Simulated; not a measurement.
# Sn_Zn (+2) in a 72-atom cell of ZnO (P6_3mc)

Aim: the structure, spin and electronic states of Sn_Zn in ZnO (P6_3mc) with charge +2. The model is a cell of 72 host atoms with 1 Zn taken out and 1 Sn put in.

Method: plane-wave PAW DFT, r2SCAN; relaxation and single points of a defect supercell at fixed charge in a uniform background.

**1. The structure**

The cell holds 72 atoms: 35 Zn, 36 O and 1 Sn. Cell: a = 9.705 Å, b = 9.705 Å, c = 10.424 Å, α = 90.0°, β = 90.0°, γ = 120.0°. It derives from ZnO (space group P6_3mc). Nearest the centre at fractional (0.444, 0.556, 0.500): Sn38 at 0.00 Å, O11 at 1.97 Å, O43 at 1.97 Å, O35 at 1.97 Å, O40 at 1.98 Å, Zn9 at 3.21 Å, Zn41 at 3.21 Å, Zn13 at 3.21 Å. The cell carries charge +2.

Screening for the image-charge correction: ε∞ = (5.30, 5.30, 5.34), ε0 = (10.07, 10.07, 10.93), from a response run on this crystal (DFPT, PBEsol) at that run's own cell.

The cell's shortest repeat is 9.7 Å.

**2. Relaxing the atoms, r2SCAN**

Random displacements of about 0.05 Å break the site symmetry at the start, so that the relaxation can reach a distorted minimum if there is one. Forces are taken at one point at (¼, ¼, ¼). The cell holds 2 electrons fewer than the neutral one, with a uniform background that keeps it neutral on the whole.

The input, qp2.relax/input.yaml:

```yaml
crystal:
  lattice:
    - [9.70468648, 0.0, 0.0]
    - [-4.85234324, 8.40450503, 0.0]
    - [0.0, 0.0, 10.424417]
  atoms:
    - { symbol: Zn, position: [0.22222222, 0.11111111, 0.25020876] }
    - { symbol: Zn, position: [0.11111111, 0.22222222, 0.00020876] }
    - { symbol: O, position: [0.22222222, 0.11111111, 0.43994624] }
    - { symbol: O, position: [0.11111111, 0.22222222, 0.18994624] }
    - { symbol: Zn, position: [0.22222222, 0.11111111, 0.75020876] }
    - { symbol: Zn, position: [0.11111111, 0.22222222, 0.50020876] }
    - { symbol: O, position: [0.22222222, 0.11111111, 0.93994624] }
    - { symbol: O, position: [0.11111111, 0.22222222, 0.68994624] }
    - { symbol: Zn, position: [0.22222222, 0.44444444, 0.25020876] }
    - { symbol: Zn, position: [0.11111111, 0.55555556, 0.00020876] }
    - { symbol: O, position: [0.22222222, 0.44444444, 0.43994624] }
    - { symbol: O, position: [0.11111111, 0.55555556, 0.18994624] }
    - { symbol: Zn, position: [0.22222222, 0.44444444, 0.75020876] }
    - { symbol: Zn, position: [0.11111111, 0.55555556, 0.50020876] }
    - { symbol: O, position: [0.22222222, 0.44444444, 0.93994624] }
    - { symbol: O, position: [0.11111111, 0.55555556, 0.68994624] }
    - { symbol: Zn, position: [0.22222222, 0.77777778, 0.25020876] }
    - { symbol: Zn, position: [0.11111111, 0.88888889, 0.00020876] }
    - { symbol: O, position: [0.22222222, 0.77777778, 0.43994624] }
    - { symbol: O, position: [0.11111111, 0.88888889, 0.18994624] }
    - { symbol: Zn, position: [0.22222222, 0.77777778, 0.75020876] }
    - { symbol: Zn, position: [0.11111111, 0.88888889, 0.50020876] }
    - { symbol: O, position: [0.22222222, 0.77777778, 0.93994624] }
    - { symbol: O, position: [0.11111111, 0.88888889, 0.68994624] }
    - { symbol: Zn, position: [0.55555556, 0.11111111, 0.25020876] }
    - { symbol: Zn, position: [0.44444444, 0.22222222, 0.00020876] }
    - { symbol: O, position: [0.55555556, 0.11111111, 0.43994624] }
    - { symbol: O, position: [0.44444444, 0.22222222, 0.18994624] }
    - { symbol: Zn, position: [0.55555556, 0.11111111, 0.75020876] }
    - { symbol: Zn, position: [0.44444444, 0.22222222, 0.50020876] }
    - { symbol: O, position: [0.55555556, 0.11111111, 0.93994624] }
    - { symbol: O, position: [0.44444444, 0.22222222, 0.68994624] }
    - { symbol: Zn, position: [0.55555556, 0.44444444, 0.25020876] }
    - { symbol: Zn, position: [0.44444444, 0.55555556, 0.00020876] }
    - { symbol: O, position: [0.55555556, 0.44444444, 0.43994624] }
    - { symbol: O, position: [0.44444444, 0.55555556, 0.18994624] }
    - { symbol: Zn, position: [0.55555556, 0.44444444, 0.75020876] }
    - { symbol: Sn, position: [0.44444444, 0.55555556, 0.50020876] }
    - { symbol: O, position: [0.55555556, 0.44444444, 0.93994624] }
    - { symbol: O, position: [0.44444444, 0.55555556, 0.68994624] }
    - { symbol: Zn, position: [0.55555556, 0.77777778, 0.25020876] }
    - { symbol: Zn, position: [0.44444444, 0.88888889, 0.00020876] }
    - { symbol: O, position: [0.55555556, 0.77777778, 0.43994624] }
    - { symbol: O, position: [0.44444444, 0.88888889, 0.18994624] }
    - { symbol: Zn, position: [0.55555556, 0.77777778, 0.75020876] }
    - { symbol: Zn, position: [0.44444444, 0.88888889, 0.50020876] }
    - { symbol: O, position: [0.55555556, 0.77777778, 0.93994624] }
    - { symbol: O, position: [0.44444444, 0.88888889, 0.68994624] }
    - { symbol: Zn, position: [0.88888889, 0.11111111, 0.25020876] }
    - { symbol: Zn, position: [0.77777778, 0.22222222, 0.00020876] }
    - { symbol: O, position: [0.88888889, 0.11111111, 0.43994624] }
    - { symbol: O, position: [0.77777778, 0.22222222, 0.18994624] }
    - { symbol: Zn, position: [0.88888889, 0.11111111, 0.75020876] }
    - { symbol: Zn, position: [0.77777778, 0.22222222, 0.50020876] }
    - { symbol: O, position: [0.88888889, 0.11111111, 0.93994624] }
    - { symbol: O, position: [0.77777778, 0.22222222, 0.68994624] }
    - { symbol: Zn, position: [0.88888889, 0.44444444, 0.25020876] }
    - { symbol: Zn, position: [0.77777778, 0.55555556, 0.00020876] }
    - { symbol: O, position: [0.88888889, 0.44444444, 0.43994624] }
    - { symbol: O, position: [0.77777778, 0.55555556, 0.18994624] }
    - { symbol: Zn, position: [0.88888889, 0.44444444, 0.75020876] }
    - { symbol: Zn, position: [0.77777778, 0.55555556, 0.50020876] }
    - { symbol: O, position: [0.88888889, 0.44444444, 0.93994624] }
    - { symbol: O, position: [0.77777778, 0.55555556, 0.68994624] }
    - { symbol: Zn, position: [0.88888889, 0.77777778, 0.25020876] }
    - { symbol: Zn, position: [0.77777778, 0.88888889, 0.00020876] }
    - { symbol: O, position: [0.88888889, 0.77777778, 0.43994624] }
    - { symbol: O, position: [0.77777778, 0.88888889, 0.18994624] }
    - { symbol: Zn, position: [0.88888889, 0.77777778, 0.75020876] }
    - { symbol: Zn, position: [0.77777778, 0.88888889, 0.50020876] }
    - { symbol: O, position: [0.88888889, 0.77777778, 0.93994624] }
    - { symbol: O, position: [0.77777778, 0.88888889, 0.68994624] }
  host:
    repeats: [3, 3, 2]
    atoms:
      - { symbol: Zn, position: [0.66666667, 0.33333333, 0.50041752] }
      - { symbol: Zn, position: [0.33333333, 0.66666667, 0.00041752] }
      - { symbol: O, position: [0.66666667, 0.33333333, 0.87989248] }
      - { symbol: O, position: [0.33333333, 0.66666667, 0.37989248] }
total_charge: 2
basis:
  ecutwfc: 500
  xc_grid: 2
hamiltonian:
  xc: r2scan
  pseudopotentials: { kind: paw, paw: { folder: soft_1 } }
kpoints:
  mp_grid: { grid: [1, 1, 1], shift: [0.25, 0.25, 0.25] }
scf:
  occupations: { method: fixed }
  max_iter: 100
output:
  forces: true
  charged_corrections:
    epsilon: [5.3, 5.3, 5.34]
    static_epsilon: [10.07, 10.07, 10.93]
    defect_position: [0.444444, 0.555556, 0.500209]
relax:
  f_tol: 0.02
  max_steps: 80
  random_displacement: { amplitude: 0.05, seed: 1755 }
checkpoint:
  write: "../qp2.relax.run"
  compress: false
  write_wavefunctions: true
  write_every: 100000
```

Launch:

```bash
$ dft run input.yaml --threads 4 --pin off --max-ram 15073MiB --backend cpu --events-out ev --progress --plain --runs-dir out
```

Numbers of over 12 decimals in the logs are rounded to 6 here.

Output:

```text
[... repeated set-up lines and file paths are left out, and long positions are rounded to six places ...]
Engine: dft, aarch64-unknown-linux-gnu
Pseudopotentials: kind: paw
Pseudopotential: Zn, paw, valence charge 12, recommended cutoff 500 eV (meta_gga), soft_1/Zn.paw
Pseudopotential: O, paw, valence charge 6, recommended cutoff 500 eV (meta_gga), soft_1/O.paw
Pseudopotential: Sn, paw, valence charge 14, recommended cutoff 500 eV (meta_gga), soft_1/Sn.paw
Functional definition: r2SCAN
  parameter k0 = 0.174
  parameter k1 = 0.065
  parameter a1 = 4.9479
  exchange = r2scan_x(k0 = k0, k1 = k1, a1 = a1)
  correlation = r2scan_c
Crystal: 72 atoms, lattice volume = 850.248 Å³
Basis set: ecut = 500 eV, 21561 PW (Γ), exchange–correlation on 144×144×160 points (8 copies of the dense FFT grid, shifted against one another)
Bands: 396, of which v1, the nominal top of the filled ones, is band 324 counted from 1 (323 counted from 0)
Symmetry: 1 space group operations
k-points: 1
Non-local potential: Zn, projectors of the file, l = 0: 2, l = 1: 2, l = 2: 3, l = 3: 1
Non-local potential: O, projectors of the file, l = 0: 2, l = 1: 2, l = 2: 1
Non-local potential: Sn, projectors of the file, l = 0: 2, l = 1: 2, l = 2: 2, l = 3: 1
PAW form: soft (Blöchl's): semilocal exchange-correlation on the pseudo side does not see the compensation charge
PAW frozen core: Zn, regenerated for the run's functional (the file was generated under x = pbe(κ = 0.804, μ = 0.219515), c = pbe(β = 0.066725))
PAW frozen core: O, regenerated for the run's functional (the file was generated under x = pbe(κ = 0.804, μ = 0.219515), c = pbe(β = 0.066725))
PAW frozen core: Sn, regenerated for the run's functional (the file was generated under x = pbe(κ = 0.804, μ = 0.219515), c = pbe(β = 0.066725))
PAW one-centre angular grid: Zn, 590 points (default); XC on 160 Gauss nodes
PAW one-centre angular grid: O, 302 points (default); XC on 160 Gauss nodes
PAW one-centre angular grid: Sn, 590 points (default); XC on 160 Gauss nodes
Initial density: superposition of atomic densities (chi_scale 0.1, normalization cell, long waves kept (reshape's long-wave potential 0.11 eV rms))
Initial wavefunctions: pseudopotential atomic-orbital guess
Functional: x = r2scan, c = r2scan; τ floored in thin density (d = 2e-4 eV/Å³)
SCF iter   1: F=—  HF=-142971.203169 eV  |F-HF|=—  |Δ(HF+E_count)|=         —  Δρ=1.37e-1  dr2=8.86e1  dr2_τ=1.67e0  ethr=3.10e-3  ⟨swp⟩=4.0  Hψ=1440  notcnv=0  defer=69
preconditioner: auto → Resta (q_TF=auto, 2.608 Å⁻¹)  ε∞=5.5  [insulator: Δε(μ)=3.230 eV  Ē_g=15.248 eV  n_scr=242 (ndim 8)  ℏωp=32.4 eV  f_vac=0.000  ε∞_Penn≈5.5]
SCF iter   2: F=—  HF=-142946.898712 eV  |F-HF|=—  |Δ(HF+E_count)|=    2.43e1  Δρ=3.29e-2  dr2=9.29e0  dr2_τ=3.50e-1  ethr=3.10e-3  ⟨swp⟩=3.0  Hψ=721  notcnv=0  defer=70
SCF iter   3: F=—  HF=-142945.321175 eV  |F-HF|=—  |Δ(HF+E_count)|=    1.58e0  Δρ=2.23e-2  dr2=4.02e0  dr2_τ=7.36e-2  ethr=1.43e-3  ⟨swp⟩=2.0  Hψ=713  notcnv=0  defer=70
SCF iter   4: F=—  HF=-142945.236410 eV  |F-HF|=—  |Δ(HF+E_count)|=   8.48e-2  Δρ=9.73e-3  dr2=4.16e-1  dr2_τ=1.21e-2  ethr=6.21e-4  ⟨swp⟩=3.0  Hψ=615  notcnv=0  defer=70
SCF iter   5: F=—  HF=-142945.503571 eV  |F-HF|=—  |Δ(HF+E_count)|=   2.67e-1  Δρ=3.82e-3  dr2=1.01e-1  dr2_τ=4.24e-3  ethr=6.42e-5  ⟨swp⟩=3.0  Hψ=718  notcnv=0  defer=70
SCF iter   6: F=—  HF=-142945.478047 eV  |F-HF|=—  |Δ(HF+E_count)|=   2.55e-2  Δρ=1.72e-3  dr2=1.39e-2  dr2_τ=2.69e-4  ethr=1.55e-5  ⟨swp⟩=3.0  Hψ=655  notcnv=0  defer=70
SCF iter   7: F=—  HF=-142945.480045 eV  |F-HF|=—  |Δ(HF+E_count)|=   2.00e-3  Δρ=4.50e-4  dr2=1.13e-3  dr2_τ=2.75e-5  ethr=2.14e-6  ⟨swp⟩=2.0  Hψ=612  notcnv=0  defer=70
SCF iter   8: F=—  HF=-142945.480822 eV  |F-HF|=—  |Δ(HF+E_count)|=   7.76e-4  Δρ=3.50e-4  dr2=5.43e-4  dr2_τ=2.66e-5  ethr=1.74e-7  ⟨swp⟩=2.0  Hψ=652  notcnv=0  defer=70
SCF iter   9: F=—  HF=-142945.480527 eV  |F-HF|=—  |Δ(HF+E_count)|=   2.95e-4  Δρ=5.77e-5  dr2=2.48e-5  dr2_τ=1.16e-6  ethr=8.38e-8  ⟨swp⟩=2.0  Hψ=611  notcnv=0  defer=70
SCF iter  10: F=-142945.480526 eV  HF=-142945.480532 eV  |F-HF|=6.41e-6  |Δ(HF+E_count)|=   5.32e-6  Δρ=3.61e-5  dr2=8.78e-6  dr2_τ=9.19e-7  ethr=1.54e-9  ⟨swp⟩=4.0  Hψ=1366  notcnv=0
SCF 1 converged in 10 iterations: F = -142945.480526 eV  dr2 = 8.78e-6
  greatest PAW one-centre occupation: 0.993 electrons in one spin orbital (limit 2), on the Sn atom at site 37 (counted from 0), in its partial waves of l = 2
relax step   1: F+E_penalty+E_count = -142945.48052604 eV  Δ(F+E_penalty+E_count) = +0.000e0 eV  max|allowed force component| = 2.076e0 eV/Å  Δτ_max = 0.0000 Å  (10 SCF iters, dr2 threshold 1.00e-5 eV, accepted)
[... the SCF cycles and remarks between the steps are left out from here to the last step ...]
relax step   2: F+E_penalty+E_count = -142946.58723980 eV  Δ(F+E_penalty+E_count) = -1.107e0 eV  max|allowed force component| = 8.816e-1 eV/Å  Δτ_max = 0.0772 Å  (6 SCF iters, dr2 threshold 1.00e-4 eV, accepted)
relax step   3: F+E_penalty+E_count = -142947.10279145 eV  Δ(F+E_penalty+E_count) = -5.156e-1 eV  max|allowed force component| = 5.587e-1 eV/Å  Δτ_max = 0.0976 Å  (7 SCF iters, dr2 threshold 4.86e-5 eV, accepted)
relax step   4: F+E_penalty+E_count = -142947.16666343 eV  Δ(F+E_penalty+E_count) = -6.387e-2 eV  max|allowed force component| = 7.652e-2 eV/Å  Δτ_max = 0.0343 Å  (6 SCF iters, dr2 threshold 5.63e-5 eV, accepted)
SCF iter   1: F=—  HF=-142947.165685 eV  |F-HF|=—  |Δ(HF+E_count)|=         —  Δρ=5.85e-4  dr2=1.33e-3  dr2_τ=9.90e-3  ethr=4.10e-6  ⟨swp⟩=5.0  Hψ=897  notcnv=0  defer=70
SCF iter   2: F=—  HF=-142947.167251 eV  |F-HF|=—  |Δ(HF+E_count)|=   1.57e-3  Δρ=2.96e-4  dr2=3.07e-4  dr2_τ=2.32e-5  ethr=2.06e-7  ⟨swp⟩=3.0  Hψ=759  notcnv=0  defer=70
SCF iter   3: F=—  HF=-142947.167298 eV  |F-HF|=—  |Δ(HF+E_count)|=   4.69e-5  Δρ=1.08e-4  dr2=7.05e-5  dr2_τ=9.03e-6  ethr=4.74e-8  ⟨swp⟩=2.0  Hψ=624  notcnv=0  defer=68
SCF iter   4: F=—  HF=-142947.168003 eV  |F-HF|=—  |Δ(HF+E_count)|=   7.05e-4  Δρ=3.58e-5  dr2=1.09e-5  dr2_τ=8.03e-7  ethr=1.09e-8  ⟨swp⟩=2.0  Hψ=648  notcnv=0  defer=68
SCF iter   5: F=—  HF=-142947.168006 eV  |F-HF|=—  |Δ(HF+E_count)|=   2.44e-6  Δρ=1.43e-5  dr2=1.89e-6  dr2_τ=7.31e-8  ethr=1.69e-9  ⟨swp⟩=2.0  Hψ=646  notcnv=0  defer=68
SCF iter   6: F=—  HF=-142947.168006 eV  |F-HF|=—  |Δ(HF+E_count)|=   1.19e-7  Δρ=7.76e-6  dr2=4.50e-7  dr2_τ=1.19e-8  ethr=2.91e-10  ⟨swp⟩=2.0  Hψ=652  notcnv=0  defer=68
SCF iter   7: F=-142947.168006 eV  HF=-142947.168006 eV  |F-HF|=2.00e-8  |Δ(HF+E_count)|=   7.56e-8  Δρ=3.04e-6  dr2=7.74e-8  dr2_τ=2.24e-9  ethr=1.54e-11  ⟨swp⟩=3.0  Hψ=1371  notcnv=0
SCF 5 converged in 7 iterations: F = -142947.168006 eV  dr2 = 7.74e-8
relax step   5: F+E_penalty+E_count = -142947.16800560 eV  Δ(F+E_penalty+E_count) = -1.342e-3 eV  max|allowed force component| = 1.676e-2 eV/Å  Δτ_max = 0.0118 Å  (7 SCF iters, accepted)
NSCF: frozen V_eff on 1 k-points
the band table was solved once a step of the walk had ended and its energy, with any forces and stress, was formed, with the checks that follow a solve (1543 applications of the Hamiltonian). They found nothing against the state; [...]
iter 1 solved again at ethr=1.19e-11 eV; its pass at ethr=3.10e-3 eV (dr2=7.71e-8 eV) is discarded
SCF iter   1: F=—  HF=-142947.168006 eV  |F-HF|=—  |Δ(HF+E_count)|=         —  Δρ=3.04e-6  dr2=7.73e-8  dr2_τ=2.25e-9  ethr=1.19e-11  ⟨swp⟩=1.0  Hψ=1101  notcnv=0
SCF iter   2: F=-142947.168006 eV  HF=-142947.168006 eV  |F-HF|=6.93e-9  |Δ(HF+E_count)|=  1.16e-10  Δρ=1.81e-6  dr2=3.47e-8  dr2_τ=4.95e-10  ethr=1.19e-11  ⟨swp⟩=4.0  Hψ=1052  notcnv=0
SCF 6 converged in 2 iterations: F = -142947.168006 eV  dr2 = 3.47e-8
NSCF: frozen V_eff on 1 k-points
the band table was solved once a step of the walk had ended and its energy, with any forces and stress, was formed, with the checks that follow a solve (1124 applications of the Hamiltonian). They found nothing against the state; [...]
SCF converged after 2 iterations
Free energy (F): -142947.168006 eV
Harris-Foulkes:  -142947.168006 eV  (|F-HF|=6.93e-9)
Internal energy: -142947.168006 eV  (E = F + TS)
E sigma→0 (E₀):  -142947.168006 eV
Fermi energy:    6.981977 eV
--- Per-component energies (eV) ---
  E_band       = 811.914311
  E_kinetic    = 11342.031314
  E_local      = -78913.014532  (includes V_loc(G=0)·N_el)
  E_nonlocal   = 31112.069728
  E_hartree    = 29895.738881
  E_xc         = -5074.025825
  E_vxc        = -5495.971350  (∫ρ·V_xc dr)
  E_paw        = -77476.341012  (= ΣΔE_a)
  E_vpaw       = -17348.903265  (= ΣTr[D̂ρ^β])
  E_aug_tail   = 0.011669  (compensation charges beyond the density's cutoff)
  E_vtau       = 324.216286  (kinetic-family band-sum trace: ∫τ·v_τ [+ j·A + Jᵃ·Aᵃ] dr)
  E_ewald      = -53826.832079
  E_core_change = -6.806150  (= ΣΔE_core)
  E_smearing   = -0.000000  (= −TS)
  E_closure    = 0.000000  (closes the sum)
  E_deformation_potential = 28.745422  (in the stress; not in F)
  Σ components = -142947.168006   (vs F -142947.168006, Δ=0.00e0)
--- Forces (eV/Å), atoms counted from 1 ---
  atom   1  Zn    -0.00066240     0.00368960     0.00183273
  atom   2  Zn     0.00077773    -0.00143325    -0.00164930
  [... 6 atoms left out ...]
  atom   9  Zn    -0.01428286    -0.00601328    -0.00133814
  [... 1 atom left out ...]
  atom  11  O     -0.00044944    -0.00204253     0.00397789
  [... 1 atom left out ...]
  atom  13  Zn     0.00597317     0.00252311    -0.00324005
  [... 19 atoms left out ...]
  atom  33  Zn     0.01376893    -0.00716994    -0.00555134
  [... 1 atom left out ...]
  atom  35  O      0.00328755    -0.00221074     0.00496344
  [... 2 atoms left out ...]
  atom  38  Sn    -0.00375667     0.00156768    -0.00381012
  [... 1 atom left out ...]
  atom  40  O      0.00095313    -0.00000866    -0.00852032
  atom  41  Zn    -0.00008955     0.01599640    -0.00426018
  [... 1 atom left out ...]
  atom  43  O      0.00378118     0.00091068     0.00387305
  [... 1 atom left out ...]
  atom  45  Zn     0.00128616    -0.01109140    -0.00141515
  [... 27 atoms left out ...]
  max |Σ_I F_I| component: 1.51e-2 eV/Å
--- Charged-cell corrections in eV (Makov–Payne, q = +2.000 e, ε = [10.070, 10.070, 10.930]) ---
  F (periodic)     = -142947.168006  (uncorrected; the corrections below are reported, never added to it)
  E_corr1          = +0.837245  (monopole, q²α_M/2ε̄L, of the cell on which ε is isotropic)
  F Makov-Payne    = -142946.330761  (F + E_corr1; no measured alignment; for a localised charge, not one spread in a band: unchecked)
  no potential alignment in this run, which stands beside a crystal: run the host's input off dft write-host-input, and read the two finished runs by dft place-levels (neither reads a slab, a wire or a sheet, whose cell leaves a vacuum)
--- Band table (eV) ---
  k-point 0: bands = ["-15.4310", "-15.4279", "-15.4165", "-14.8222", [... 388 left out ...] "17.6224", "17.8203", "17.8845", "18.0402"]
--- Relaxed structure (5 steps of the walk, 5 accepted, 0 SCFs on fresh bases) ---
  F+E_penalty+E_count = -142947.16800560 eV   max|allowed force component| = 1.676e-2 eV/Å
  atoms:
    - { symbol: Zn, position: [0.221424, 0.108439, 0.248054] }
    - { symbol: Zn, position: [0.109433, 0.218805, -0.000802] }
    [... 6 atoms left out ...]
    - { symbol: Zn, position: [0.216647, 0.440473, 0.238660] }
    [... 1 atom left out ...]
    - { symbol: O, position: [0.220946, 0.443073, 0.438975] }
    [... 1 atom left out ...]
    - { symbol: Zn, position: [0.212656, 0.438482, 0.756875] }
    [... 19 atoms left out ...]
    - { symbol: Zn, position: [0.558192, 0.440640, 0.238889] }
    [... 1 atom left out ...]
    - { symbol: O, position: [0.555527, 0.443435, 0.439013] }
    [... 2 atoms left out ...]
    - { symbol: Sn, position: [0.443976, 0.554864, 0.497464] }
    [... 1 atom left out ...]
    - { symbol: O, position: [0.444285, 0.554602, 0.687723] }
    - { symbol: Zn, position: [0.558189, 0.782081, 0.238689] }
    [... 1 atom left out ...]
    - { symbol: O, position: [0.555774, 0.777899, 0.438997] }
    [... 1 atom left out ...]
    - { symbol: Zn, position: [0.560356, 0.786253, 0.756885] }
    [... 27 atoms left out ...]
```

Elapsed: 3.2 min, on 4 threads of Arm Neoverse V1, shared host; peak memory 2.9 GiB; 12 min of CPU time.

Relaxation path:

```csv
step,energy less that of the first step (eV),largest force component (eV/Å)
1,0.0000,2.0760
2,-1.1067,0.8816
3,-1.6223,0.5587
4,-1.6861,0.0765
5,-1.6875,0.0168
```

The atoms that moved most (Å, from the sites as typed, ahead of the random displacement, the mean shift of all atoms taken out):

```
atom      dx      dy      dz  length
 Zn9  -0.037  -0.026  -0.111   0.120
Zn33   0.042  -0.024  -0.109   0.120
Zn41   0.003   0.044  -0.111   0.119
Zn37   0.074  -0.043   0.078   0.116
Zn45   0.004   0.079   0.079   0.111
Zn13  -0.066  -0.043   0.078   0.111
Zn14  -0.087   0.029   0.019   0.093
Zn46  -0.067   0.061   0.020   0.093
```

The largest force component ends at 0.0168 eV/Å, within the tolerance of 0.02 eV/Å. The energy fell by 1.69 eV, counted from the randomly displaced start.

Neighbours of Sn38 at the end:

```csv
atom,distance (Å)
O35,1.971
O43,1.971
O11,1.971
O40,1.983
O36,3.124
Zn41,3.305
Zn9,3.306
Zn33,3.309
Zn30,3.318
Zn46,3.319
Zn62,3.319
Zn6,3.319
Zn70,3.319
Zn14,3.319
Zn13,3.331
Zn45,3.331
```

(Continued in part 2 of 2.)

[Logs are printed without paths, hosts, clocks, repeated set-up lines and the standing remarks that a program may print on its own settings, such as how far it seeks lower states.]

[Hosts, paths, dates, database ids (printed as entryN), source tags and the programs' standing remarks are cut or masked in the printed files.]

[A defect's name tells the site on which it was built; relaxed atoms can leave that site.]

[For some hosts the program warned that the k-mesh of the response run may be too coarse for force constants and the static dielectric constant; such warnings are not shown here.]
